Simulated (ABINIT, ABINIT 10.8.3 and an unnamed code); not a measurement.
## Do two plane-wave codes agree on CdS (Greenockite)?

At matched settings, how closely do two programs agree for CdS (Greenockite)?

Program: ABINIT 10.8.3 and the unnamed code. Level of theory: PBE and many-body steps on it, plane waves. Results are calculated unless marked as measured.

### 1. The starting structure

Symmetry: P6_3mc, No. 186, hexagonal system. The conventional cell has a = 4.137 Å, b = 4.137 Å, c = 6.714 Å, α = 90.00°, β = 90.00°, γ = 120.00°. Cd has 4 S at 2.52 to 2.53 Å nearest. S has 4 Cd at 2.52 to 2.53 Å nearest. Farther neighbours and most contacts between anions are not listed.

Structure file:

```cif
data_structure
_symmetry_space_group_name_H-M 'P6_3mc'
_symmetry_Int_Tables_number 186
_cell_length_a 4.1370
_cell_length_b 4.1370
_cell_length_c 6.7144
_cell_angle_alpha 90.000
_cell_angle_beta 90.000
_cell_angle_gamma 120.000
_cell_volume 99.52
loop_
_atom_site_label
_atom_site_type_symbol
_atom_site_symmetry_multiplicity
_atom_site_Wyckoff_symbol
_atom_site_fract_x
_atom_site_fract_y
_atom_site_fract_z
_atom_site_occupancy
Cd1 Cd 2 b 0.66667 0.33333 0.00000 1
S1 S 2 b 0.66667 0.33333 0.37500 1
```

The cell and positions come from the Crystallography Open Database and are kept as given unless a step says otherwise.

### 2. Empty states on the mesh, 3×3×2 mesh, 420 bands

This step: ABINIT 10.8.3; DFT, PBE, plane waves, norm-conserving pseudopotentials.

The sums over transitions need many empty states on a uniform mesh; this step solves for them.

run.abi

```
acell 3*1.0 Angstrom
rprim 
  4.137000000025 -0.000000000006 0.000000000000
  -2.068500000008 3.582747095481 0.000000000000
  0.000000000000 0.000000000000 6.714400000000
ntypat 2
znucl 48 16
natom 4
typat 1 1 2 2
xred 
  0.666666666667 0.333333333333 0.000000000000
  0.333333333333 0.666666666667 0.500000000000
  0.666666666667 0.333333333333 0.375000000000
  0.333333333333 0.666666666667 0.875000000000
pp_dirpath "pseudos"
pseudos "Cd.upf, S.upf"
ecut 47
ngkpt 3 3 2
nshiftk 1
shiftk 0 0 0
kptopt 1
chksymbreak 0
iscf -2
irdden 1
istwfk *1
nband 420
nbdbuf 38
tolwfr 1e-09
nstep 60
prtvol 0
indata_prefix "in"
outdata_prefix "out"
tmpdata_prefix "tmp"
```

Run with:

```console
> OMP_NUM_THREADS=1 mpirun -n 4 abinit run.abi > log
```

Numbers of over 12 decimals in the logs are rounded to 6 here.

Output:

```text
.Version 10.8.3 of ABINIT. v10.8.2 released Aug 2026.

 Symmetries : space group P6_3 m c (#186); Bravais hP (primitive hexag.)
[... echo of the input left out ...]
== DATASET  1 ==================================================================
-   mpi_nproc: 4, omp_nthreads: 1 (-1 if OMP is not activated)

--- !DatasetInfo
iteration_state: {dtset: 1, }
dimensions: {natom: 4, nkpt: 6, mband: 420, nsppol: 1, nspinor: 1, nspden: 1, mpw: 10374, }
cutoff_energies: {ecut:  47.0, pawecutdg:  -1.0, }
[...]
5.05874    5.06402    5.06402    5.07706    5.07706    5.09764    5.09765    5.10693
   5.12225    5.13714    5.13775    5.16899    5.19773    5.20055    5.20334    5.21157
   5.21243    5.21658    5.22803    5.24056
 prteigrs : prtvol=0 or 1, do not print more k-points.

== END DATASET(S) ==============================================================
================================================================================

 -outvars: echo values of variables after computation  --------
            nband         420
             nkpt           6
          spgroup         186
 [... the other variables as echoed above ...]

 Calculation completed.
```

Numbers from this step:

* gap: 1.219 eV
* k of the valence top: 0, 0, 0
* k of the conduction bottom: 0, 0, 0
* least direct gap: 1.219 eV
* k points computed: 6
* lowest point of the top converged band, above the valence top: 126.2437 eV

On this mesh the gap is 1.219 eV.

The density comes from a self-consistent run that is not shown.

### 3. Screening, 3×3×2 mesh, 171 bands, screening to 141.5 eV

The RPA dielectric matrix is built and inverted for each q.

This step: RPA screening on PBE, plane waves, norm-conserving pseudopotentials.

Edit run.abi of step 2 so:

```diff
@@ -22,10 +22,11 @@
 chksymbreak 0
-iscf -2
-irdden 1
 istwfk *1
-nband 420
-nbdbuf 38
-tolwfr 1e-09
-nstep 60
-prtvol 0
+occopt 1
+irdwfk 1
+optdriver 3
+nband 171
+ecuteps 5.2
+inclvkb 2
+awtr 1
+symchi 1
 indata_prefix "in"
```

Output:

```text
.Version 10.8.3 of ABINIT. v10.8.2 released Aug 2026.

 Symmetries : space group P6_3 m c (#186); Bravais hP (primitive hexag.)
[... echo of the input left out ...]
== DATASET  1 ==================================================================
-   mpi_nproc: 4, omp_nthreads: 1 (-1 if OMP is not activated)

--- !DatasetInfo
iteration_state: {dtset: 1, }
dimensions: {natom: 4, nkpt: 6, mband: 171, nsppol: 1, nspinor: 1, nspden: 1, mpw: 10374, }
cutoff_energies: {ecut:  47.0, pawecutdg:  -1.0, }
electrons: {nelect:   5.20000000E+01, charge:   0.00000000E+00, occopt:   1.00000000E+00, tsmear:   1.00000000E-02, }

 SCREENING: Calculation of the susceptibility and dielectric matrices

 Based on a program developped by R.W. Godby, V. Olevano, G. Onida, and L. Reining.
 Incorporated in ABINIT by V. Olevano, G.-M. Rignanese, and M. Torrent.
.Using double precision arithmetic ; gwpc =  8

[... cell and pseudopotentials left out ...]
--------------------------------------------------------------------------------

 ==== K-mesh for the wavefunctions ====
 Number of points in the irreducible wedge :     6
[... list of points left out ...]
 Together with 12 symmetry operations and time-reversal symmetry
 yields    18 points in the full Brillouin Zone.

 ==== Q-mesh for the screening function ====
 Number of points in the irreducible wedge :     6
[... list of points left out ...]
 Together with 12 symmetry operations and time-reversal symmetry
 yields    18 points in the full Brillouin Zone.

 setmesh: FFT mesh size selected  =    27x   27x   54
          total number of points  =        39366

 vcoul_init : cutoff-mode = AUXILIARY_FUNCTION
 q-points for optical limit:   1
     1)      0.000010    0.000020    0.000030

- screening: taking advantage of time-reversal symmetry
- Maximum band index for partially occupied states nbvw = 26
- Remaining bands to be divided among processors   nbcw = 145
- Number of bands treated by each node ~36

 Number of electrons calculated from density =   52.0000; Expected =   52.0000
 average of density, n =  0.077428
 r_s =    1.4555
 omega_plasma =   26.8414 [eV]

 calculating chi0 at frequencies [eV] :
  1    0.000000E+00    0.000000E+00
  2    0.000000E+00    2.684136E+01

--------------------------------------------------------------------------------
  q-point number  1        q = ( 0.000000, 0.000000, 0.000000) [r.l.u.]
--------------------------------------------------------------------------------
[... chi0 elements left out ...]
 For q-point:  0.000010 0.000020 0.000030
  dielectric constant =  13.1670
  dielectric constant without local fields =  13.9526

  Average fulfillment of the sum rule on Im[epsilon] for q-point    1 :     61.13  [%]
[... wings left out ...]
  q-point number  2        q = ( 0.333333, 0.000000, 0.000000) [r.l.u.]
--------------------------------------------------------------------------------
[... chi0 elements left out ...]
  Average fulfillment of the sum rule on Im[epsilon] for q-point    2 :     65.78  [%]

 [... 4 further q-points ...]
```

Numbers from this step:

```
ε∞ with local fields, on this mesh, along the program's q direction : 13.17
the same without local fields                                       : 13.95
plasma frequency                                                    : 26.84 eV
plane waves in the screening matrix                                 : 379
```

Local fields lower ε∞ by 6 %. On a Γ-centred mesh this coarse the value itself is usually too large, while a short band sum pulls it down.

### 4. ABINIT, norm-conserving, Godby-Needs plasmon pole

The self-energy is evaluated for the states that the input lists, and the levels follow from it, in one-shot runs by the linearised quasiparticle equation.

This step: G0W0 on PBE, plane waves, norm-conserving pseudopotentials.

Edit run.abi of step 3 so:

```diff
@@ -25,8 +25,15 @@
 irdwfk 1
-optdriver 3
+optdriver 4
 nband 171
+gwcalctyp 0
+ecutsigx 47
+symsigma 1
+nkptgw 1
+kptgw 
+  0.0000000000 0.0000000000 0.0000000000
+bdgw 
+  25 28
 ecuteps 5.2
-inclvkb 2
-awtr 1
-symchi 1
+irdscr 1
+ppmodel 1
 indata_prefix "in"
```

Output:

```text
.Version 10.8.3 of ABINIT. v10.8.2 released Aug 2026.

 Symmetries : space group P6_3 m c (#186); Bravais hP (primitive hexag.)
[... echo of the input left out ...]
== DATASET  1 ==================================================================
-   mpi_nproc: 4, omp_nthreads: 1 (-1 if OMP is not activated)

--- !DatasetInfo
iteration_state: {dtset: 1, }
dimensions: {natom: 4, nkpt: 6, mband: 171, nsppol: 1, nspinor: 1, nspden: 1, mpw: 10374, }
cutoff_energies: {ecut:  47.0, pawecutdg:  -1.0, }
electrons: {nelect:   5.20000000E+01, charge:   0.00000000E+00, occopt:   1.00000000E+00, tsmear:   1.00000000E-02, }

 SIGMA: Calculation of the GW corrections

 Based on a program developped by R.W. Godby, V. Olevano, G. Onida, and L. Reining.
 Incorporated in ABINIT by V. Olevano, G.-M. Rignanese, and M. Torrent.
.Using double precision arithmetic ; gwpc =  8

[... cell and pseudopotentials left out ...]
--------------------------------------------------------------------------------

 ==== K-mesh for the wavefunctions ====
 Number of points in the irreducible wedge :     6
[... list of points left out ...]
 Together with 12 symmetry operations and time-reversal symmetry
 yields    18 points in the full Brillouin Zone.

 ==== Q-mesh for screening function ====
 Number of points in the irreducible wedge :     6
[... list of points left out ...]
 Together with 12 symmetry operations and time-reversal symmetry
 yields    18 points in the full Brillouin Zone.

 vcoul_init : cutoff-mode = AUXILIARY_FUNCTION
 q-points for optical limit:   1
     1)      0.000010    0.000020    0.000030
 setmesh: FFT mesh size selected  =    45x   45x   80
          total number of points  =       162000

 Number of electrons calculated from density =   52.0000; Expected =   52.0000
 average of density, n =  0.077428
 r_s =    1.4555
 omega_plasma =   26.8414 [eV]

 === KS Band Gaps ===
  >>>> For spin  1
   Minimum direct gap =   1.2185 [eV], located at k-point      :   0.0000  0.0000  0.0000
   Fundamental gap    =   1.2185 [eV], Top of valence bands at :   0.0000  0.0000  0.0000
                                       Bottom of conduction at :   0.0000  0.0000  0.0000
 SIGMA fundamental parameters:
 PLASMON POLE MODEL  1
 number of plane-waves for SigmaX                10251
 number of plane-waves for SigmaC and W            379
 number of plane-waves for wavefunctions         10251
 number of bands                                   171
 number of independent spin polarizations            1
 number of spinorial components                      1
 number of k-points in IBZ                           6
 number of q-points in IBZ                           6
 number of symmetry operations                      12
 number of k-points in BZ                           18
 number of q-points in BZ                           18
 number of frequencies for dSigma/dE                 9
 frequency step for dSigma/dE [eV]                0.25
 number of omega for Sigma on real axis              0
 max omega for Sigma on real axis  [eV]           0.00
 zcut for avoiding poles [eV]                     0.10

 EPSILON^-1 parameters (SCR file):
 dimension of the eps^-1 matrix on file            379
 dimension of the eps^-1 matrix used               379
 number of plane-waves for wavefunctions         10251
 number of bands                                   171
 number of q-points in IBZ                           6
 number of frequencies                               2
 number of real frequencies                          1
 number of imag frequencies                          1

 matrix elements of self-energy operator (all in [eV])

 Perturbative Calculation

--- !SelfEnergy_ee
iteration_state: {dtset: 1, }
kpoint     : [   0.000,    0.000,    0.000, ]
spin       : 1
KS_gap     :    1.219
QP_gap     :    2.067
Delta_QP_KS:    0.848
data: !SigmaeeData |
     Band     E0 <VxcDFT>   SigX SigC(E0)      Z dSigC/dE  Sig(E)    E-E0       E
       25   4.328 -15.356 -18.331   2.328   0.780  -0.282 -15.861  -0.505   3.823
       26   4.328 -15.356 -18.331   2.328   0.780  -0.282 -15.861  -0.505   3.823
       27   5.547 -10.669  -6.558  -3.689   0.814  -0.229 -10.326   0.343   5.890
       28   7.132 -11.029  -6.546  -3.914   0.815  -0.227 -10.565   0.464   7.596

== END DATASET(S) ==============================================================
================================================================================

 -outvars: echo values of variables after computation  --------
           etotal      0.0000000000E+00
            nband         171
             nkpt           6
          spgroup         186
 [... the other variables as echoed above ...]

 Calculation completed.
```

This step gave:

* G0W0 gap on the points computed: 2.067 eV
* starting gap on the mesh: 1.219 eV
* k of the valence top: 0, 0, 0
* k of the conduction bottom: 0, 0, 0
* Z at the valence top: 0.78
* Z at the conduction bottom: 0.814
* least direct G0W0 gap on the computed points: 2.067 eV

The gap on the mesh goes from 1.22 eV to 2.07 eV, a correction of +0.85 eV.

### 5. The unnamed code, norm-conserving, Godby-Needs plasmon pole

This step: unnamed code; G0W0 on PBE, plane waves, norm-conserving pseudopotentials.

Now the one-shot GW correction: screening in the RPA, then the self-energy of the levels asked for.

input.yaml

```yaml
crystal:
  lattice:
    - [4.137, 0.0, 0.0]
    - [-2.0685, 3.5827470955, 0.0]
    - [0.0, 0.0, 6.7144]
  atoms:
    - { symbol: Cd, position: [0.6666666667, 0.3333333333, 0.0] }
    - { symbol: Cd, position: [0.3333333333, 0.6666666667, 0.5] }
    - { symbol: S, position: [0.6666666667, 0.3333333333, 0.375] }
    - { symbol: S, position: [0.3333333333, 0.6666666667, 0.875] }
kpoints:
  mp_grid: { grid: [3, 3, 2] }
hamiltonian:
  xc: pbe
  pseudopotentials: { kind: nc, accuracy: standard }
scf:
  occupations: { method: fixed }
gw:
  n_empty_bands: 145
  ecut_chi: 141.5
  qp_bands: [v2, c2]
  qp_kpoints: [[0.0, 0.0, 0.0]]
  screening: { model: godby_needs }
  pair_densities: pseudo
  plasmon_pole_fit_frequency: 26.8414
basis:
  ecutwfc: 1278.94
```

Run with:

```console
> dft run input.yaml --threads 4 --pin off --max-ram 14745MiB --backend cpu --events-out ev --progress --plain --runs-dir out
```

Output:

```text
Warning: basis.ecutwfc = 1278.94 eV is below the records' recommended 1387.780699 eV, and the density's cutoff is lower with it unless basis.ecutrho_ratio is high enough to keep the records' density cutoff: compare with a run at a higher cutoff
Engine: dft, x86_64-unknown-linux-gnu
Pseudopotentials: kind: nc
Pseudopotential: Cd, nc, valence charge 20, recommended cutoff 1387.780699 eV (normal), Cd.nc.paw (PseudoDojo's, or run here from an input of PseudoDojo's; its table is named by hamiltonian.pseudopotentials.accuracy)
Pseudopotential: S, nc, valence charge 6, recommended cutoff 770 eV (normal), S.nc.paw (PseudoDojo's, or run here from an input of PseudoDojo's; its table is named by hamiltonian.pseudopotentials.accuracy)
Functional definition: PBE
  parameter kappa = 0.804
  parameter beta = 0.066725
  exchange = pbe_x(kappa = kappa, mu = beta*pi^2/3)
  correlation = pbe_c(beta = beta)
Crystal: 4 atoms, lattice volume = 99.520 Å³
Basis set: ecut = 1278.94 eV, 10251 PW (Γ)
Bands: 32, of which v1, the nominal top of the filled ones, is band 26 counted from 1 (25 counted from 0)
Symmetry: 12 space group operations
Space group: P63mc (ITA 186), of the structure as read, at distance tolerance 4.6e-5 Å
k-points: 6 of 18
Non-local potential: Cd, projectors of the file, l = 0: 2, l = 1: 2, l = 2: 2
Non-local potential: S, projectors of the file, l = 0: 2, l = 1: 2, l = 2: 2
Initial density: superposition of atomic densities (chi_scale 0.1, normalization cell, long waves kept (reshape's long-wave potential 0.00 eV rms))
Initial wavefunctions: pseudopotential atomic-orbital guess
Functional: x = pbe(κ = 0.804, μ = 0.219515), c = pbe(β = 0.066725)
SCF iter   1: F=—  HF=-10143.627163 eV  |F-HF|=—  |Δ(HF+E_count)|=         —  Δρ=3.46e-2  dr2=9.14e-1  ethr=3.10e-3  ⟨swp⟩=6.0  Hψ=775  notcnv=0  defer=19
preconditioner: auto → Resta (q_TF=auto, 2.449 Å⁻¹)  ε∞=4.5  [insulator: Δε(μ)=1.425 eV  Ē_g=11.942 eV  n_scr=22 (ndim 8)  ℏωp=22.3 eV  f_vac=0.072  ε∞_Penn≈4.5]
SCF iter   2: F=—  HF=-10143.425236 eV  |F-HF|=—  |Δ(HF+E_count)|=   2.02e-1  Δρ=1.47e-2  dr2=1.90e-1  ethr=1.76e-3  ⟨swp⟩=3.0  Hψ=375  notcnv=0  defer=23
SCF iter   3: F=—  HF=-10143.405199 eV  |F-HF|=—  |Δ(HF+E_count)|=   2.00e-2  Δρ=4.51e-3  dr2=2.02e-2  ethr=3.65e-4  ⟨swp⟩=2.2  Hψ=227  notcnv=0  defer=23
SCF iter   4: F=—  HF=-10143.409935 eV  |F-HF|=—  |Δ(HF+E_count)|=   4.74e-3  Δρ=1.16e-3  dr2=1.45e-3  ethr=3.88e-5  ⟨swp⟩=2.3  Hψ=335  notcnv=0  defer=23
SCF iter   5: F=—  HF=-10143.411538 eV  |F-HF|=—  |Δ(HF+E_count)|=   1.60e-3  Δρ=3.96e-4  dr2=1.91e-4  ethr=2.79e-6  ⟨swp⟩=2.3  Hψ=340  notcnv=0  defer=23
SCF iter   6: F=—  HF=-10143.412000 eV  |F-HF|=—  |Δ(HF+E_count)|=   4.62e-4  Δρ=8.23e-5  dr2=4.37e-6  ethr=3.68e-7  ⟨swp⟩=2.2  Hψ=300  notcnv=0  defer=23
SCF iter   7: F=—  HF=-10143.412017 eV  |F-HF|=—  |Δ(HF+E_count)|=   1.75e-5  Δρ=2.46e-5  dr2=2.64e-7  ethr=8.41e-9  ⟨swp⟩=2.0  Hψ=343  notcnv=0  defer=19
SCF iter   8: F=-10143.412018 eV  HF=-10143.412018 eV  |F-HF|=5.20e-8  |Δ(HF+E_count)|=   5.68e-7  Δρ=4.78e-6  dr2=2.50e-8  ethr=1.92e-10  ⟨swp⟩=12.5  Hψ=1026  notcnv=0
SCF 1 converged in 8 iterations: F = -10143.412018 eV  dr2 = 2.50e-8
NSCF: frozen V_eff on 6 k-points
G₀W₀ screening: q 1/6
[... further progress lines ...]
NSCF: frozen V_eff on 1 k-points
NSCF: frozen V_eff on 1 k-points
SCF converged after 8 iterations
Free energy (F): -10143.412018 eV
Harris-Foulkes:  -10143.412018 eV  (|F-HF|=5.20e-8)
Internal energy: -10143.412018 eV  (E = F + TS)
E sigma→0 (E₀):  -10143.412018 eV
Fermi energy:    6.978489 eV
--- Per-component energies (eV) ---
  E_band       = -1011.448773
  E_kinetic    = 3559.992613
  E_local      = -10681.472796  (includes V_loc(G=0)·N_el)
  E_nonlocal   = 312.419606
  E_hartree    = 3556.203889
  E_xc         = -1490.859545
  E_vxc        = -1314.800970  (∫ρ·V_xc dr)
  E_ewald      = -5399.695785
  E_smearing   = -0.000000  (= −TS)
  E_closure    = -0.000000  (closes the sum)
  Σ components = -10143.412018   (vs F -10143.412018, Δ=0.00e0)
--- Band table (eV; the first three rows and the last of 6) ---
  k-point 0: bands = [... 22 lower, 6.2068, 6.9288, 6.9785, 6.9785, 8.1765, 9.7536, 13.4126, 13.4126, ... 2 higher]
  k-point 1: bands = [... 22 lower, 6.5787, 6.5787, 6.5787, 6.5787, 9.8200, 9.8200, 13.1481, 13.1481, ... 2 higher]
  k-point 2: bands = [... 22 lower, 4.4417, 5.3437, 6.1411, 6.4206, 10.4057, 10.9605, 12.3286, 13.1786, ... 2 higher]
  k-point 5: bands = [... 22 lower, 4.5560, 4.5560, 5.8506, 5.8506, 11.3632, 11.3632, 13.0578, 13.0578, ... 2 higher]
--- G₀W₀: ω_p = 26.8414 eV, 18 q-points, 145 empty bands' worth ---
  eigenvalues of the whole cell's RPA ε∞ on this k-mesh (on a slab, of 1 + 4πα/V) = 11.6112, 13.2631, 13.2631; static W/v taken at q = 0 is 0.078137
  GN-PPA: 546292/2593187 pairs with Re ω̃² < 0 across q-mesh
  bands read: the sum over 171 bands ends inside a degenerate multiplet in 4 slots, whose members it reads at an even weight; the widest, k=1: bands 171 to 172 (counted from 1) at 1/2 each
    ik  band        ε_KS         Σx   Σc(E_QP)       V_xc       Z   E_QP_lin       E_QP  E_QP is
     0    25      6.9785   -18.6128     2.6710   -15.3301  0.7757     6.3642     6.3668  root
     0    26      6.9785   -18.6128     2.6710   -15.3301  0.7757     6.3642     6.3668  root
     0    27      8.1765    -6.5768    -3.9002   -10.6847  0.8083     8.3846     8.3842  root
     0    28      9.7536    -6.5627    -4.1179   -11.0415  0.8084    10.1154    10.1145  root
```

Run time: 37 s. Hardware: 4 threads; peak memory 1.9 GiB.

The column dr2 measures how far the density is from self-consistency, as an energy; F and HF (Harris–Foulkes) agree once it is small.

Numbers from this step:

```yaml
g0w0_gap_on_the_points_computed: 2.017 eV
starting_gap_on_the_mesh: 1.198 eV
z_at_the_valence_top: 0.7757
z_at_the_conduction_bottom: 0.8083
k_of_the_valence_top: 0, 0, 0
k_of_the_conduction_bottom: 0, 0, 0
gap_by_the_linearised_equation: 2.020 eV
```

Against G0W0 in ABINIT (3×3×2 mesh, 171 bands, screening to 141.5 eV, Godby-Needs plasmon pole), the gap moves by −0.050 eV.

(Continued in part 2 of 2.)

[Paths, hosts, dates, memory and timing lines, banners, echoed tables and standing remarks are left out of the program output.]

[Logs are printed without paths, hosts, clocks, repeated set-up lines and the standing remarks that a program may print on its own settings, such as how far it seeks lower states.]

[Runs of the session that timed out or met a known fault of the program may be left out.]

[Hosts, paths, dates, database ids (printed as entryN), source tags and the programs' standing remarks are cut or masked in the printed files.]

[G0W0 gaps are taken among the corrected bands and points alone; a level outside them can change the order at an edge.]

[Where the unnamed code stands beside ABINIT at settings called matched, ABINIT's density can come from a denser mesh and the files from another edition; pairs whose starting gaps differed by over 0.03 eV were left out, so agreement reads better than it is.]
